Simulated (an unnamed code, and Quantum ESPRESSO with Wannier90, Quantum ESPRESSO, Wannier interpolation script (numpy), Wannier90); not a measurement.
## Do two codes agree on the Hall response of ZrPt?

Aim: run one cell of ZrPt through two programs and see how far the Hall conductivities agree.

Program: unnamed code, and Quantum ESPRESSO with Wannier90. Level of theory: PBE, plane waves, spinors with spin–orbit coupling; Wannier interpolation. Results are calculated unless marked as measured.

Report form: the programs' logs are mostly left out.

**1. The starting structure**

The structure is orthorhombic, space group Cmcm (No. 63). Conventional cell: a = 3.433 Å, b = 10.407 Å, c = 4.282 Å, α = 90.00°, β = 90.00°, γ = 90.00°. Nearest to Zr lie 7 Pt at 2.77 to 2.98 Å. Nearest to Pt lie 7 Zr at 2.77 to 2.98 Å and 2 Pt at 2.88 Å. Farther neighbours are not listed.

The cell is taken from the Materials Project. The cell comes from a database of computed structures and need not be a phase that has been made.

**2. SCF on spinors, the unnamed code**

A spin Hall current needs spin–orbit coupling here, so the states are spinors from the start. The run fixes the density and the energy scale for the windows of the Wannier step. A path through the zone is solved too, as a test for the model.

File input.yaml:

```yaml
crystal:
  lattice:
    - [1.71666256, -5.203407515, 0.0]
    - [1.71666256, 5.203407515, 0.0]
    - [0.0, 0.0, 4.2824315]
  atoms:
    - { symbol: Zr, position: [0.85874984, 0.14125016, 0.75] }
    - { symbol: Zr, position: [0.14125016, 0.85874984, 0.25] }
    - { symbol: Pt, position: [0.59226488, 0.40773512, 0.75] }
    - { symbol: Pt, position: [0.40773512, 0.59226488, 0.25] }
kpoints:
  mp_grid: { grid: [5, 5, 4] }
  band_path:
    path:
      - [0.0, 0.0, 0.0]
      - [-0.5, 0.5, 0.0]
      - [-0.2772103545, 0.7227896455, 0.0]
      - [0.2772103545, 0.2772103545, 0.0]
      - [0.0, 0.0, 0.0]
      - [0.0, 0.0, 0.5]
    npoints: 15
scf:
  occupations: { method: fermi_dirac, width: 0.05 }
  n_extra_bands: 46
  max_iter: 120
hamiltonian:
  xc: pbe
  pseudopotentials: { kind: nc_fr }
magnetization:
  noncollinear: true
  spin_orbit: true
basis:
  ecutwfc: 800.0
output:
  write_bands: true
  eigenvalues: true
checkpoint:
  write: ck
```

Command:

```bash
dft run input.yaml --threads 4 --pin off --max-ram 9216MiB --backend cpu --events-out ev --progress --plain --runs-dir out
```

Run time: 1.8 min. Hardware: 4 threads of Arm Neoverse V2, shared host; peak memory 2 GiB.

Read from the output:

```yaml
fermi_energy: 18.10 eV
```

The run, held to time reversal, converged; its Fermi energy lies at 18.10 eV on this program's zero.

The cutoff lies under the one recommended for these potentials, to save time; total energies need not be converged at it.

**3. The Wannier set**

The dense sums are done on a tight-binding model made from this coarse mesh. The frozen window covers the Fermi energy, where the model has to be best; the outer window reaches high to give the trial orbitals states to project on.

Trial orbitals: Zr 5s, Zr 5p, Zr 4d, Pt 6s, Pt 6p and Pt 5d (72 spinor functions). The windows are counted from the Fermi energy of the run before: outer to 34.8 eV above it, frozen to 2.0 eV.

input.yaml, the sections that differ from step 2:

```yaml
kpoints:
  mp_grid: { grid: [5, 5, 4] }
checkpoint:
  read: ck
  post_process_only: true
output:
  wannier:
    kmesh: [4, 4, 3]
    projections:
      - { species: Zr, l: s, shell: 5 }
      - { species: Zr, l: p, shell: 5 }
      - { species: Zr, l: d, shell: 4 }
      - { species: Pt, l: s, shell: 6 }
      - { species: Pt, l: p, shell: 6 }
      - { species: Pt, l: d, shell: 5 }
    seedname: w
    disentanglement: { window: [9.96, 52.89], frozen_window: [9.96, 20.1] }
# crystal, scf, hamiltonian, magnetization, basis: as in step 2
```

Elapsed: 5.6 min, on 4 threads; peak memory 2.8 GiB.

The run warns that some states missed the solver's threshold; the test on the path below shows whether that reached the model.

The run wrote the overlaps, projections and energies for the next step.

**4. Interpolation on dense meshes**

The spin Berry curvature peaks sharply where spin–orbit coupling splits states near the Fermi energy, so the sum is repeated on finer meshes, and a temperature smooths the occupation step.

A script picks the subspace from the projections, lowers the spread by a short descent, and takes spin and orbital operators from the orthonormalised projections. Pairs of states closer than 0.02 eV are damped in the spin and orbital sums (the key broadening serves the optics alone). Meshes are rounded to multiples of the Wannier mesh, and the results are averaged over the point group, which imposes its zeros and equalities. The tops of the windows are set anew from the energies on the Wannier mesh. 

File berry.in:

```
seed = w
model = projections
fermi_energy = 18.10254
temperature = 100
threads = 4
electrons = 28
meshes = 12 12 9  24 24 18  40 40 30
reduce_mesh = true
outer_window = 9.96 52.82
frozen_window = 9.96 20.10
subspace_iterations = 15
spread_steps = 150
start = atomic
broadening = 0.2
bands_file = bands.tsv
path = 0 0 0  -0.5 0.5 0  -0.27721035 0.72278965 0  0.27721035 0.27721035 0  0 0 0  0 0 0.5
check_window = 1.5
```

Command:

```bash
python berry.py berry.in
```

The job ended after 2.1 min (4 threads; peak memory 1.1 GiB; 4.9 min of CPU time).

Counting electrons on the dense mesh moves the Fermi energy by +23 meV from the typed one; the mesh and smearing of the self-consistent run and the miss of the model all enter. All sums of the script use the moved value.

The model follows the run's bands within 1.5 eV of the Fermi energy to 17 meV r.m.s. and 112 meV at worst, inside the 50 and 400 meV that were set as limits.

On the meshes from coarse to fine the spin Hall component z:xy at 100 K reads -24, 61 and 117 (hbar/e) S/cm. The last step changes it by about 48 %, so the sum is not converged.

T = 100 K, mesh [40, 40, 30]. Table of spin Hall conductivity by shift of the Fermi energy, zero at the neutral filling; values in (hbar/e) S/cm:

```csv
shift of the Fermi energy (eV),z:xy,x:yz,y:zx
-1.50,457,369,847
-1.40,368,349,797
-1.35,364,348,726
-1.25,429,305,581
-1.20,448,338,532
-1.10,495,425,407
-1.00,471,426,287
-0.95,413,404,211
-0.85,333,336,152
-0.75,295,296,118
-0.70,267,277,89.5
-0.60,234,182,6.3
-0.55,218,196,-15.5
-0.45,172,194,-14.3
-0.35,99.7,35.6,-15.8
-0.30,182,22.7,14.1
-0.20,180,62.5,-110
-0.10,57.6,61.6,-206
-0.05,78.4,41.5,-199
0.00,117,16.7,-226
0.05,139,-27.5,-157
0.10,144,0.4,-32.6
0.20,146,32.1,68.8
0.30,310,13.6,142
0.35,292,-160,158
0.45,38.6,-204,176
0.55,-42.5,-94.5,174
0.60,-70.8,-61.5,135
0.70,2.6,-73.9,37.7
0.75,116,23.1,-12.5
0.85,404,341,31.8
0.95,724,361,172
1.00,848,398,187
1.10,643,302,312
1.20,580,210,361
1.25,607,132,408
1.35,589,12.7,485
1.40,449,21,457
1.50,214,151,478
```

**5. SCF on spinors, Quantum ESPRESSO**

The second program starts from the same cell.

File scf.in:

```
&control
  calculation = 'scf', prefix = 'w', outdir = './tmp', pseudo_dir = './pseudo'
/
&system
  ibrav = 0, nat = 4, ntyp = 2
  ecutwfc = 63
  occupations = 'smearing', smearing = 'fd', degauss = 0.003675
  nbnd = 107
  noncolin = .true., lspinorb = .true.
/
&electrons
  conv_thr = 1e-09, mixing_beta = 0.4, mixing_mode = 'plain', electron_maxstep = 100
/
CELL_PARAMETERS angstrom
 1.71666256 -5.20340752 0.00000000
 1.71666256 5.20340752 0.00000000
 0.00000000 0.00000000 4.28243150
ATOMIC_SPECIES
 Zr 1.0 Zr.upf
 Pt 1.0 Pt.upf
ATOMIC_POSITIONS crystal
 Zr 0.85874984 0.14125016 0.75000000
 Zr 0.14125016 0.85874984 0.25000000
 Pt 0.59226488 0.40773512 0.75000000
 Pt 0.40773512 0.59226488 0.25000000
K_POINTS automatic
 5 5 4 0 0 0
```

Command:

```bash
OMP_NUM_THREADS=1 mpirun -n 4 pw.x -nk 4 -in scf.in > scf.out
```

Numbers from this step:

```
Fermi energy : 18.10 eV
```

The run, held to time reversal, converged; its Fermi energy lies at 18.10 eV on this program's zero.

**6. States on the Wannier mesh**

This interface needs every point of a uniform mesh, without symmetry, and many empty states for the outer window.

File nscf.in:

```
&control
  calculation = 'nscf', prefix = 'w', outdir = './tmp', pseudo_dir = './pseudo', verbosity = 'low'
/
&system
  ibrav = 0, nat = 4, ntyp = 2
  ecutwfc = 63
  occupations = 'smearing', smearing = 'fd', degauss = 0.003675
  nbnd = 178
  noncolin = .true., lspinorb = .true.
  nosym = .true., noinv = .true.
/
&electrons
  conv_thr = 1e-09, mixing_beta = 0.4, mixing_mode = 'plain', electron_maxstep = 100, diago_full_acc = .true.
/
CELL_PARAMETERS angstrom
 1.71666256 -5.20340752 0.00000000
 1.71666256 5.20340752 0.00000000
 0.00000000 0.00000000 4.28243150
ATOMIC_SPECIES
 Zr 1.0 Zr.upf
 Pt 1.0 Pt.upf
ATOMIC_POSITIONS crystal
 Zr 0.85874984 0.14125016 0.75000000
 Zr 0.14125016 0.85874984 0.25000000
 Pt 0.59226488 0.40773512 0.75000000
 Pt 0.40773512 0.59226488 0.25000000
K_POINTS crystal
48
 0.0000000000 0.0000000000 0.0000000000 0.02083333
 0.0000000000 0.0000000000 0.3333333333 0.02083333
 0.0000000000 0.0000000000 0.6666666667 0.02083333
 ... (the rest of the uniform mesh)
```

Command:

```bash
OMP_NUM_THREADS=1 mpirun -n 4 pw.x -nk 4 -in nscf.in > nscf.out
```

**7. Overlaps, projections and spin matrices**

Overlaps between neighbouring points give spreads and the position operator; the spin matrices serve the spin current.

File pw2wan.in:

```
&inputpp
  outdir = './tmp', prefix = 'w', seedname = 'w'
  write_mmn = .true., write_amn = .true., write_spn = .true., spn_formatted = .true.
/
```

Command:

```bash
OMP_NUM_THREADS=1 mpirun -n 4 pw2wannier90.x -in pw2wan.in > pw2wannier90.out
```

**8. Wannier90**

The subspace is chosen for smoothness across the zone with the frozen states kept; with no localisation steps the functions are the projections of the trial orbitals on that subspace.

File w.win:

```
num_wann = 72
num_bands = 146
exclude_bands = 1-32
dis_win_max = 54.63
dis_froz_max = 20.1
dis_num_iter = 40
dis_conv_tol = 1e-7
dis_mix_ratio = 0.8
num_iter = 0
conv_tol = 1e-6
conv_window = 4
num_print_cycles = 50
guiding_centres = true
spinors = true
spn_formatted = true
write_u_matrices = true
begin projections
f=0.858750,0.141250,0.750000:s;p;d
f=0.141250,0.858750,0.250000:s;p;d
f=0.592265,0.407735,0.750000:s;p;d
f=0.407735,0.592265,0.250000:s;p;d
end projections
begin unit_cell_cart
ang
 1.71666256 -5.20340752 0.00000000
 1.71666256 5.20340752 0.00000000
 0.00000000 0.00000000 4.28243150
end unit_cell_cart
begin atoms_frac
Zr 0.85874984 0.14125016 0.75000000
Zr 0.14125016 0.85874984 0.25000000
Pt 0.59226488 0.40773512 0.75000000
Pt 0.40773512 0.59226488 0.25000000
end atoms_frac
mp_grid = 4 4 3
begin kpoints
 0.0000000000 0.0000000000 0.0000000000
 0.0000000000 0.0000000000 0.3333333333
 0.0000000000 0.0000000000 0.6666666667
 ... (the rest of the uniform mesh)
end kpoints
```

Command:

```bash
OMP_NUM_THREADS=1 mpirun -n 4 wannier90.x w > wannier90.out
```

Wannier90's subspace iteration was stopped at its cap, which is common practice; the check of the interpolation is the first test of the model.

Numbers from this step:

```
gauge-invariant spread : 68.09 Å²
diagonal spread        : 0.01652 Å²
off-diagonal spread    : 48.16 Å²
total spread           : 116.3 Å²
```

Interpolated by postw90 (geninterp) along a path through the zone, the model misses the run's bands near the Fermi energy by 21 meV r.m.s. (120 meV at most).

**9. Sums over the zone**

The same sums are made on Wannier90's model.

A script takes Wannier90's subspace and gauge as they are, with no iterations of its own, and reads the exact spin matrices. Pairs of states closer than 0.02 eV are damped in the spin and orbital sums (the key broadening serves the optics alone). Meshes are rounded to multiples of the Wannier mesh, and the results are averaged over the point group, which imposes its zeros and equalities. 

File berry.in:

```
seed = w
model = wannier90
reduce_mesh = true
fermi_energy = 18.10158
temperature = 100
threads = 4
electrons = 28
meshes = 12 12 9  24 24 18  40 40 30
outer_window = 9.91 54.63
frozen_window = 9.91 20.1
broadening = 0.2
```

Command:

```bash
python berry.py berry.in
```

Elapsed: 54 s, on 4 threads; peak memory 0.92 GiB.

The model follows the run's bands within 1.5 eV of the Fermi energy to 21 meV r.m.s. and 120 meV at worst, inside the 50 and 400 meV that were set as limits.

On the meshes from coarse to fine the spin Hall component z:xy at 100 K reads -43, 28 and 78 (hbar/e) S/cm. The last step changes it by about 64 %, so the sum is not converged.

**10. Side by side**

Potentials: norm-conserving in the unnamed code, norm-conserving in Quantum ESPRESSO (the same PseudoDojo files). Cutoffs 800 and 857.2 eV, self-consistent meshes 5×5×4 and 5×5×4, smearing 0.05 and 0.05 eV.

```csv
quantity,unnamed code,Quantum ESPRESSO
spin Hall conductivity ((hbar/e) S/cm),117,78
"miss along the path near the Fermi energy, r.m.s. (eV)",0.01735,0.0211
```

The runs together, line y:zx. Table of spin Hall conductivity, y:zx by shift of the Fermi energy, zero at the neutral filling; values in (hbar/e) S/cm:

| shift of the Fermi energy (eV) | unnamed code | Quantum ESPRESSO |
| --- | --- | --- |
| -1.50 | 847 | 848 |
| -1.40 | 797 | 808 |
| -1.30 | 631 | 651 |
| -1.20 | 532 | 552 |
| -1.10 | 407 | 424 |
| -1.00 | 287 | 324 |
| -0.90 | 173 | 178 |
| -0.80 | 126 | 122 |
| -0.65 | 54 | 29.5 |
| -0.55 | -15.5 | -21.2 |
| -0.45 | -14.3 | -16.9 |
| -0.35 | -15.8 | -24.6 |
| -0.25 | -33.8 | -48.4 |
| -0.15 | -177 | -200 |
| -0.05 | -199 | -195 |
| 0.00 | -226 | -230 |
| 0.05 | -157 | -167 |
| 0.15 | 17 | -0.8 |
| 0.25 | 104 | 90.3 |
| 0.35 | 158 | 130 |
| 0.45 | 176 | 159 |
| 0.55 | 174 | 141 |
| 0.65 | 102 | 75.9 |
| 0.80 | -42.6 | -95.9 |
| 0.90 | 130 | 19.9 |
| 1.00 | 187 | 172 |
| 1.10 | 312 | 361 |
| 1.20 | 361 | 394 |
| 1.30 | 451 | 463 |
| 1.40 | 457 | 420 |
| 1.50 | 478 | 443 |

**11. Results**

```json
{
 "spin Hall conductivity, the unnamed code": "117 (hbar/e) S/cm",
 "spin Hall conductivity, Quantum ESPRESSO": "78 (hbar/e) S/cm"
}
```

**Reading.** The spin Hall conductivities, 117 and 78, differ by 33 % of the larger, which lies inside the last mesh step of the sums (56), so no difference between the programs is shown. In doubt for the unnamed code: the spin Hall value (not converged in the mesh; on the coarsest mesh the averaging over the point group removed a part that isn't small against it). In doubt for Quantum ESPRESSO: the spin Hall value (not converged in the mesh; on the coarsest mesh the averaging over the point group removed a part that isn't small against it). Over the scan the two curves (y:zx) lie furthest apart at a shift of 0.90 eV (130 against 19.9), which is 13 % of the larger curve's peak. Both models are summed by one script on like meshes, so this tests the states and the Wannier functions, not the sum. The spin operators differ too: projected for the unnamed code, exact for Quantum ESPRESSO. Only the intrinsic part is computed; wherever there are carriers, scattering adds side-jump and skew parts of either sign. The cell comes from a database of computed structures and need not be a phase that has been made.

[Logs and program files are shortened in this print: banners, set-up blocks, solver, clock and traceback lines can be left out without a mark of their own.]

[Logs are printed without paths, hosts, clocks, repeated set-up lines and the standing remarks that a program may print on its own settings, such as how far it seeks lower states.]

[Hosts, paths, dates, database ids (printed as entryN), source tags and the programs' standing remarks are cut or masked in the printed files.]

[Where a cell is said to come from a database of computed structures, the database is the Materials Project.]

[Lattice constants of own cells that a recipe calls measured were typed without a cited source.]

[This study's Quantum ESPRESSO runs used version 7.5.]
